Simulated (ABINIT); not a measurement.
## Excitons of AlAs (F-43m): kernels and approximations

Aim: the absorption spectrum of AlAs (F-43m) with electron-hole interaction, and what each part of the kernel does.

Method: PBE and many-body steps on it, plane waves, in ABINIT 10.8.3.

Most raw output is cut from this account.

### Step 1. Starting point

The structure is cubic, space group F-43m (No. 216). Conventional cell: a = 5.661 Å, b = 5.661 Å, c = 5.661 Å, α = 90.00°, β = 90.00°, γ = 90.00°. Nearest to Al lie 4 As at 2.45 Å. Nearest to As lie 4 Al at 2.45 Å. Farther neighbours are not listed.

The cell and positions come from the Crystallography Open Database and are kept as given unless a step says otherwise.

### Step 2. Empty states on the mesh, 4×4×4 mesh, 123 bands

This step: ABINIT 10.8.3; DFT, PBE, plane waves, norm-conserving pseudopotentials.

The sums over transitions need many empty states on a uniform mesh; this step solves for them.

The input, run.abi:

```
acell 3*1.0 Angstrom
rprim 
  0.000000000000 2.830400000000 2.830400000000
  2.830400000000 0.000000000000 2.830400000000
  2.830400000000 2.830400000000 -0.000000000000
ntypat 2
znucl 13 33
natom 2
typat 1 2
xred 
  0.000000000000 0.000000000000 0.000000000000
  0.250000000000 0.250000000000 0.250000000000
pp_dirpath "pseudos"
pseudos "Al.upf, As.upf"
ecut 44
ngkpt 4 4 4
nshiftk 1
shiftk 0 0 0
kptopt 1
chksymbreak 0
irdden 1
istwfk *1
nband 123
prtvol 0
optdriver 6
gwr_task "HDIAGO"
paral_kgb 0
occopt 1
indata_prefix "in"
outdata_prefix "out"
tmpdata_prefix "tmp"
```

On the command line:

```bash
OMP_NUM_THREADS=1 mpirun -n 4 abinit run.abi > log
```

Elapsed: 1.9 min, on 4 MPI ranks of Arm Neoverse V1, shared host; peak memory 4.2 GiB.

This step gave:

```
gap                                                           : 1.436 eV
k of the valence top                                          : 0, 0, 0
k of the conduction bottom                                    : 0.5, 0.5, 0
least direct gap                                              : 2.044 eV
k points computed                                             : 8
lowest point of the top converged band, above the valence top : 87.2392 eV
```

On this mesh the gap is 1.436 eV.

The density comes from a self-consistent run that is not shown.

### Step 3. Screening, 4×4×4 mesh, 115 bands, screening to 163.3 eV

The RPA dielectric matrix is built and inverted for each q.

This step: RPA screening on PBE, plane waves, norm-conserving pseudopotentials.

run.abi, as its differences from that of step 2:

```diff
@@ -20,10 +20,11 @@
 chksymbreak 0
-irdden 1
 istwfk *1
-nband 123
-prtvol 0
-optdriver 6
-gwr_task "HDIAGO"
-paral_kgb 0
 occopt 1
+irdwfk 1
+optdriver 3
+nband 115
+ecuteps 6
+inclvkb 2
+awtr 1
+symchi 1
 indata_prefix "in"
```

It took 35 s on 4 MPI ranks; peak memory 1.1 GiB; 2.3 min of CPU time.

This step gave:

| Item | Value |
| --- | --- |
| ε∞ with local fields, on this mesh, along the program's q direction | 14.22 |
| the same without local fields | 15.96 |
| plasma frequency | 28.12 eV |
| plane waves in the screening matrix | 181 |

Local fields lower ε∞ by 11 %. On a Γ-centred mesh this coarse the value itself is usually too large, while a short band sum pulls it down.

### Step 4. Self-energy, 4×4×4 mesh, 115 bands, screening to 163.3 eV

The self-energy is evaluated for the states that the input lists, and the levels follow from it, in one-shot runs by the linearised quasiparticle equation.

This step: G0W0 on PBE, plane waves, norm-conserving pseudopotentials.

run.abi, as its differences from that of step 3:

```diff
@@ -23,8 +23,17 @@
 irdwfk 1
-optdriver 3
+optdriver 4
 nband 115
+gwcalctyp 0
+ecutsigx 44
+symsigma 1
+nkptgw 2
+kptgw 
+  0.0000000000 0.0000000000 0.0000000000
+  0.5000000000 0.5000000000 0.0000000000
+bdgw 
+  11 17
+  12 15
 ecuteps 6
-inclvkb 2
-awtr 1
-symchi 1
+irdscr 1
+ppmodel 1
 indata_prefix "in"
```

Wall time 9.2 s (4 MPI ranks); peak memory 0.94 GiB.

Numbers from this step:

```
G0W0 gap on the points computed              : 1.909 eV
starting gap on the mesh                     : 1.436 eV
k of the valence top                         : 0, 0, 0
k of the conduction bottom                   : 0.5, 0.5, 0
least direct G0W0 gap on the computed points : 2.781 eV
```

The gap on the mesh goes from 1.44 eV to 1.91 eV, a correction of +0.47 eV.

The gap opens by 0.473 eV; the next steps shift the empty bands rigidly by 0.737 eV, the correction at the start's least direct gap.

### Step 5. Dielectric constant by perturbation theory

The response to a uniform field gives ε∞, a yardstick for the screening that GW builds on its mesh.

This step: DFT, PBE, linear response to an electric field, plane waves, norm-conserving pseudopotentials.

The input, run.abi:

```
acell 3*1.0 Angstrom
rprim 
  0.000000000000 2.830400000000 2.830400000000
  2.830400000000 0.000000000000 2.830400000000
  2.830400000000 2.830400000000 -0.000000000000
ntypat 2
znucl 13 33
natom 2
typat 1 2
xred 
  0.000000000000 0.000000000000 0.000000000000
  0.250000000000 0.250000000000 0.250000000000
pp_dirpath "pseudos"
pseudos "Al.upf, As.upf"
ecut 44
ngkpt 8 8 8
nshiftk 1
shiftk 0.5 0.5 0.5
chksymbreak 0
ndtset 3
nband 13
occopt 1
istwfk *1
nstep 60
tolwfr1 1e-18
iscf2 -3
rfelfd2 2
kptopt2 2
getwfk2 1
tolwfr2 1e-18
rfelfd3 3
kptopt3 2
getwfk3 1
getddk3 2
tolvrs3 1e-08
rfdir 1 1 1
nqpt2 1
nqpt3 1
qpt 0 0 0
prtwf3 0
prtden 0
optforces1 0
optstress1 0
kptopt1 1
indata_prefix "in"
outdata_prefix "out"
tmpdata_prefix "tmp"
```

The job ended after 11 min (4 MPI ranks; peak memory 1.1 GiB).

The field response gives a mean ε∞ of 9.42, which the model screening below takes as its input.

### Step 6. Excitons

Optical absorption needs the electron-hole interaction, solved here in a basis of vertical transitions on the mesh.

This step: Bethe-Salpeter equation on PBE with a scissors shift, plane waves, norm-conserving pseudopotentials.

The input, run.abi:

```
acell 3*1.0 Angstrom
rprim 
  0.000000000000 2.830400000000 2.830400000000
  2.830400000000 0.000000000000 2.830400000000
  2.830400000000 2.830400000000 -0.000000000000
ntypat 2
znucl 13 33
natom 2
typat 1 2
xred 
  0.000000000000 0.000000000000 0.000000000000
  0.250000000000 0.250000000000 0.250000000000
pp_dirpath "pseudos"
pseudos "Al.upf, As.upf"
ecut 44
ngkpt 4 4 4
nshiftk 1
shiftk 0 0 0
kptopt 1
chksymbreak 0
istwfk *1
occopt 1
irdwfk 1
optdriver 99
bs_calctype 1
mbpt_sciss 0.737 eV
bs_loband 11
nband 15
bs_exchange_term 1
bs_coulomb_term 11
bs_coupling 0
bs_algorithm 1
bs_freq_mesh 0 6 0.05 eV
zcut 0.1 eV
ecuteps 3
ecutwfn 22
inclvkb 2
irdscr 1
indata_prefix "in"
outdata_prefix "out"
tmpdata_prefix "tmp"
```

Elapsed: 7.5 s, on 4 MPI ranks; peak memory 0.31 GiB; 29 s of CPU time.

Numbers from this step:

```
direct gap of the transition levels                            : 2.781 eV
transitions in the window                                      : 384
first strong exciton (over a fiftieth of the strongest listed) : 2.587 eV
lowest state                                                   : 2.587 eV
binding of the lowest state below the direct gap               : 0.1939 eV
Coulomb term of one mesh cell                                  : 0.2017 eV
```

The binding is 0.96 times the screened Coulomb term of one mesh cell (0.20 eV), so it is not shown settled.

The lowest state lies at 2.587 eV, 0.194 eV under the direct gap.

Lines within 3 meV are set at the lowest of them, and the highest group, which the list may cut short, is left out. Lines of the exciton spectrum (strongest = 100):

| position (eV) | lines merged | oscillator strength, relative |
| --- | --- | --- |
| 2.587 | 3 | 73 |
| 3.445 | 1 | 66 |
| 3.458 | 2 | 100 |
| 3.482 | 1 | 0.0 |
| 3.489 | 2 | 2.0 |
| 3.513 | 2 | 12 |
| 3.611 | 2 | 27 |
| 3.640 | 1 | 9.4 |

The ε₂ has structure finer than the step of the table below, so its rows give means over 0.25 eV, whole bins alone (the curve runs from 0 to 5.95 eV). Peaks (eV: height): BSE 2.600: 31.2, 3.450: 78.2, 4.700: 53.0; no electron-hole interaction 2.800: 19.7, 3.800: 59.7, 4.950: 71.4; Kohn-Sham, no shift 2.050: 20.2, 3.100: 59.3, 4.200: 72.9, 5.400: 13.6.

Mean over the three Cartesian directions of q; broadening 0.1 eV; transition window only. Limits: finite bands, cutoff and mesh; no spin-orbit coupling; coarse k mesh; exciton not shown settled in the k mesh. Table of ε₂ by photon energy; means over each step:

| photon energy (eV) | BSE | no electron-hole interaction | Kohn-Sham, no shift |
| --- | --- | --- | --- |
| 0.25 | 0.0509 | 0.0350 | 0.0696 |
| 0.50 | 0.106 | 0.0720 | 0.147 |
| 0.75 | 0.169 | 0.114 | 0.243 |
| 1.00 | 0.249 | 0.163 | 0.377 |
| 1.25 | 0.356 | 0.225 | 0.600 |
| 1.50 | 0.518 | 0.311 | 1.09 |
| 1.75 | 0.797 | 0.439 | 3.00 |
| 2.00 | 1.40 | 0.662 | 13.8 |
| 2.25 | 3.55 | 1.17 | 6.35 |
| 2.50 | 18.7 | 3.28 | 4.10 |
| 2.75 | 13.0 | 14.2 | 11.6 |
| 3.00 | 6.40 | 5.92 | 47.2 |
| 3.25 | 21.1 | 4.22 | 24.1 |
| 3.50 | 59.2 | 12.7 | 11.5 |
| 3.75 | 19.3 | 48.4 | 15.0 |
| 4.00 | 10.1 | 22.1 | 33.7 |
| 4.25 | 15.3 | 11.7 | 59.4 |
| 4.50 | 29.9 | 15.5 | 20.5 |
| 4.75 | 43.6 | 35.5 | 6.05 |
| 5.00 | 16.7 | 58.3 | 7.47 |
| 5.25 | 4.98 | 19.1 | 10.7 |
| 5.50 | 4.26 | 5.85 | 10.1 |
| 5.75 | 7.60 | 7.82 | 2.98 |

### Step 7. Model screening

run.abi, as its differences from that of step 6:

```diff
@@ -27,5 +27,5 @@
 bs_loband 11
-nband 15
+nband 14
 bs_exchange_term 1
-bs_coulomb_term 11
+bs_coulomb_term 21
 bs_coupling 0
@@ -37,3 +37,4 @@
 inclvkb 2
-irdscr 1
+mdf_epsinf 9.42
+irdden 1
 indata_prefix "in"
```

Elapsed: 4.2 s, on 4 MPI ranks; peak memory 0.31 GiB; 16 s of CPU time.

This step gave:

| Property | Result |
| --- | --- |
| direct gap of the transition levels | 2.781 eV |
| transitions in the window | 192 |
| first strong exciton (over a fiftieth of the strongest listed) | 2.495 eV |
| lowest state | 2.495 eV |
| binding of the lowest state below the direct gap | 0.2858 eV |
| Coulomb term of one mesh cell | 0.3043 eV |

The binding is 0.94 times the screened Coulomb term of one mesh cell (0.30 eV), so it is not shown settled.

The lowest state lies at 2.495 eV, 0.286 eV under the direct gap.

### Step 8. Empty states on the mesh, 6×6×6 mesh, 25 bands

This step: DFT, PBE, plane waves, norm-conserving pseudopotentials.

The input, run.abi:

```
acell 3*1.0 Angstrom
rprim 
  0.000000000000 2.830400000000 2.830400000000
  2.830400000000 0.000000000000 2.830400000000
  2.830400000000 2.830400000000 -0.000000000000
ntypat 2
znucl 13 33
natom 2
typat 1 2
xred 
  0.000000000000 0.000000000000 0.000000000000
  0.250000000000 0.250000000000 0.250000000000
pp_dirpath "pseudos"
pseudos "Al.upf, As.upf"
ecut 44
ngkpt 6 6 6
nshiftk 1
shiftk 0 0 0
kptopt 1
chksymbreak 0
iscf -2
irdden 1
istwfk *1
nband 25
nbdbuf 4
tolwfr 1e-09
nstep 60
prtvol 0
indata_prefix "in"
outdata_prefix "out"
tmpdata_prefix "tmp"
```

Elapsed: 10 s, on 4 MPI ranks; peak memory 0.29 GiB.

This step gave:

| Quantity | Value |
| --- | --- |
| gap | 1.436 eV |
| k of the valence top | 0, 0, 0 |
| k of the conduction bottom | 0.5, 0.5, 0 |
| least direct gap | 2.044 eV |
| k points computed | 16 |
| lowest point of the top converged band, above the valence top | 11.05 eV |

On this mesh the gap is 1.436 eV.

### Step 9. k mesh (6×6×6)

This step: Bethe-Salpeter equation on PBE with a scissors shift, plane waves, norm-conserving pseudopotentials.

run.abi, as its differences from that of step 8:

```diff
@@ -20,10 +20,21 @@
 chksymbreak 0
-iscf -2
+istwfk *1
+occopt 1
+irdwfk 1
+optdriver 99
+bs_calctype 1
+mbpt_sciss 0.737 eV
+bs_loband 11
+nband 14
+bs_exchange_term 1
+bs_coulomb_term 21
+bs_coupling 0
+bs_algorithm 1
+bs_freq_mesh 0 6 0.05 eV
+zcut 0.1 eV
+ecuteps 3
+ecutwfn 22
+inclvkb 2
+mdf_epsinf 9.42
 irdden 1
-istwfk *1
-nband 25
-nbdbuf 4
-tolwfr 1e-09
-nstep 60
-prtvol 0
 indata_prefix "in"
```

Run time: 17 s. Hardware: 4 MPI ranks; peak memory 0.4 GiB; 68 s of CPU time.

This step gave:

```
direct gap of the transition levels                            : 2.781 eV
transitions in the window                                      : 648
first strong exciton (over a fiftieth of the strongest listed) : 2.581 eV
lowest state                                                   : 2.581 eV
binding of the lowest state below the direct gap               : 0.2004 eV
Coulomb term of one mesh cell                                  : 0.2029 eV
```

The binding is 0.99 times the screened Coulomb term of one mesh cell (0.20 eV), so it is not shown settled.

The lowest state lies at 2.581 eV, 0.200 eV under the direct gap.

The window of bands is narrower than in the first exciton run, so this row is not like for like with it.

### Step 10. Empty states on the mesh, 8×8×8 mesh, 25 bands

This step: DFT, PBE, plane waves, norm-conserving pseudopotentials.

The input, run.abi:

```
acell 3*1.0 Angstrom
rprim 
  0.000000000000 2.830400000000 2.830400000000
  2.830400000000 0.000000000000 2.830400000000
  2.830400000000 2.830400000000 -0.000000000000
ntypat 2
znucl 13 33
natom 2
typat 1 2
xred 
  0.000000000000 0.000000000000 0.000000000000
  0.250000000000 0.250000000000 0.250000000000
pp_dirpath "pseudos"
pseudos "Al.upf, As.upf"
ecut 44
ngkpt 8 8 8
nshiftk 1
shiftk 0 0 0
kptopt 1
chksymbreak 0
iscf -2
irdden 1
istwfk *1
nband 25
nbdbuf 4
tolwfr 1e-09
nstep 60
prtvol 0
indata_prefix "in"
outdata_prefix "out"
tmpdata_prefix "tmp"
```

It took 18 s on 4 MPI ranks; peak memory 0.31 GiB; 72 s of CPU time.

This step gave:

* gap: 1.436 eV
* k of the valence top: 0, 0, 0
* k of the conduction bottom: 0.5, 0.5, 0
* least direct gap: 2.044 eV
* k points computed: 29
* lowest point of the top converged band, above the valence top: 10.92 eV

On this mesh the gap is 1.436 eV.

### Step 11. k mesh (8×8×8)

This step: Bethe-Salpeter equation on PBE with a scissors shift, plane waves, norm-conserving pseudopotentials.

run.abi, as its differences from that of step 10:

```diff
@@ -20,10 +20,21 @@
 chksymbreak 0
-iscf -2
+istwfk *1
+occopt 1
+irdwfk 1
+optdriver 99
+bs_calctype 1
+mbpt_sciss 0.737 eV
+bs_loband 11
+nband 14
+bs_exchange_term 1
+bs_coulomb_term 21
+bs_coupling 0
+bs_algorithm 1
+bs_freq_mesh 0 6 0.05 eV
+zcut 0.1 eV
+ecuteps 3
+ecutwfn 22
+inclvkb 2
+mdf_epsinf 9.42
 irdden 1
-istwfk *1
-nband 25
-nbdbuf 4
-tolwfr 1e-09
-nstep 60
-prtvol 0
 indata_prefix "in"
```

It took 90 s on 4 MPI ranks; peak memory 0.57 GiB.

Numbers from this step:

* direct gap of the transition levels: 2.781 eV
* transitions in the window: 1536
* first strong exciton (over a fiftieth of the strongest listed): 2.628 eV
* lowest state: 2.628 eV
* binding of the lowest state below the direct gap: 0.1527 eV
* Coulomb term of one mesh cell: 0.1522 eV

The binding is 1.0 times the screened Coulomb term of one mesh cell (0.15 eV), so it is not shown settled.

The lowest state lies at 2.628 eV, 0.153 eV under the direct gap.

The window of bands is narrower than in the first exciton run, so this row is not like for like with it.

### Step 12. Empty states on the mesh, 10×10×10 mesh, 25 bands

This step: DFT, PBE, plane waves, norm-conserving pseudopotentials.

The input, run.abi:

```
acell 3*1.0 Angstrom
rprim 
  0.000000000000 2.830400000000 2.830400000000
  2.830400000000 0.000000000000 2.830400000000
  2.830400000000 2.830400000000 -0.000000000000
ntypat 2
znucl 13 33
natom 2
typat 1 2
xred 
  0.000000000000 0.000000000000 0.000000000000
  0.250000000000 0.250000000000 0.250000000000
pp_dirpath "pseudos"
pseudos "Al.upf, As.upf"
ecut 44
ngkpt 10 10 10
nshiftk 1
shiftk 0 0 0
kptopt 1
chksymbreak 0
iscf -2
irdden 1
istwfk *1
nband 25
nbdbuf 4
tolwfr 1e-09
nstep 60
prtvol 0
indata_prefix "in"
outdata_prefix "out"
tmpdata_prefix "tmp"
```

Run time: 26 s. Hardware: 4 MPI ranks; peak memory 0.34 GiB; 1.7 min of CPU time.

This step gave:

```yaml
gap: 1.436 eV
k_of_the_valence_top: 0, 0, 0
k_of_the_conduction_bottom: 0.5, 0.5, 0
least_direct_gap: 2.044 eV
k_points_computed: 47
lowest_point_of_the_top_converged_band_above_the_valence_top: 11.02 eV
```

On this mesh the gap is 1.436 eV.

### Step 13. k mesh (10×10×10)

This step: Bethe-Salpeter equation on PBE with a scissors shift, plane waves, norm-conserving pseudopotentials.

run.abi, as its differences from that of step 12:

```diff
@@ -20,10 +20,21 @@
 chksymbreak 0
-iscf -2
+istwfk *1
+occopt 1
+irdwfk 1
+optdriver 99
+bs_calctype 1
+mbpt_sciss 0.737 eV
+bs_loband 11
+nband 14
+bs_exchange_term 1
+bs_coulomb_term 21
+bs_coupling 0
+bs_algorithm 1
+bs_freq_mesh 0 6 0.05 eV
+zcut 0.1 eV
+ecuteps 3
+ecutwfn 22
+inclvkb 2
+mdf_epsinf 9.42
 irdden 1
-istwfk *1
-nband 25
-nbdbuf 4
-tolwfr 1e-09
-nstep 60
-prtvol 0
 indata_prefix "in"
```

Run time: 6.1 min. Hardware: 4 MPI ranks; peak memory 0.94 GiB; 24 min of CPU time.

This step gave:

- direct gap of the transition levels: 2.781 eV
- transitions in the window: 3000
- first strong exciton (over a fiftieth of the strongest listed): 2.658 eV
- lowest state: 2.658 eV
- binding of the lowest state below the direct gap: 0.1229 eV
- Coulomb term of one mesh cell: 0.1217 eV

The binding is 1.0 times the screened Coulomb term of one mesh cell (0.12 eV), so it is not shown settled.

The lowest state lies at 2.658 eV, 0.123 eV under the direct gap.

The window of bands is narrower than in the first exciton run, so this row is not like for like with it.

### Step 14. Empty states on the mesh, 12×12×12 mesh, 25 bands

This step: DFT, PBE, plane waves, norm-conserving pseudopotentials.

The input, run.abi:

```
acell 3*1.0 Angstrom
rprim 
  0.000000000000 2.830400000000 2.830400000000
  2.830400000000 0.000000000000 2.830400000000
  2.830400000000 2.830400000000 -0.000000000000
ntypat 2
znucl 13 33
natom 2
typat 1 2
xred 
  0.000000000000 0.000000000000 0.000000000000
  0.250000000000 0.250000000000 0.250000000000
pp_dirpath "pseudos"
pseudos "Al.upf, As.upf"
ecut 44
ngkpt 12 12 12
nshiftk 1
shiftk 0 0 0
kptopt 1
chksymbreak 0
iscf -2
irdden 1
istwfk *1
nband 25
nbdbuf 4
tolwfr 1e-09
nstep 60
prtvol 0
indata_prefix "in"
outdata_prefix "out"
tmpdata_prefix "tmp"
```

Run time: 35 s. Hardware: 4 MPI ranks; peak memory 0.38 GiB.

This step gave:

- gap: 1.436 eV
- k of the valence top: 0, 0, 0
- k of the conduction bottom: 0.5, 0.5, 0
- least direct gap: 2.044 eV
- k points computed: 72
- lowest point of the top converged band, above the valence top: 11.05 eV

On this mesh the gap is 1.436 eV.

[end of part 1 of 2]

[Paths, hosts, dates, memory and timing lines, banners, echoed tables and standing remarks are left out of the program output.]

[Logs are printed without paths, hosts, clocks, repeated set-up lines and the standing remarks that a program may print on its own settings, such as how far it seeks lower states.]

[Runs of the session that timed out or met a known fault of the program may be left out.]

[Hosts, paths, dates, database ids (printed as entryN), source tags and the programs' standing remarks are cut or masked in the printed files.]

[G0W0 gaps are taken among the corrected bands and points alone; a level outside them can change the order at an edge.]

[Where the unnamed code stands beside ABINIT at settings called matched, ABINIT's density can come from a denser mesh and the files from another edition; pairs whose starting gaps differed by over 0.03 eV were left out, so agreement reads better than it is.]
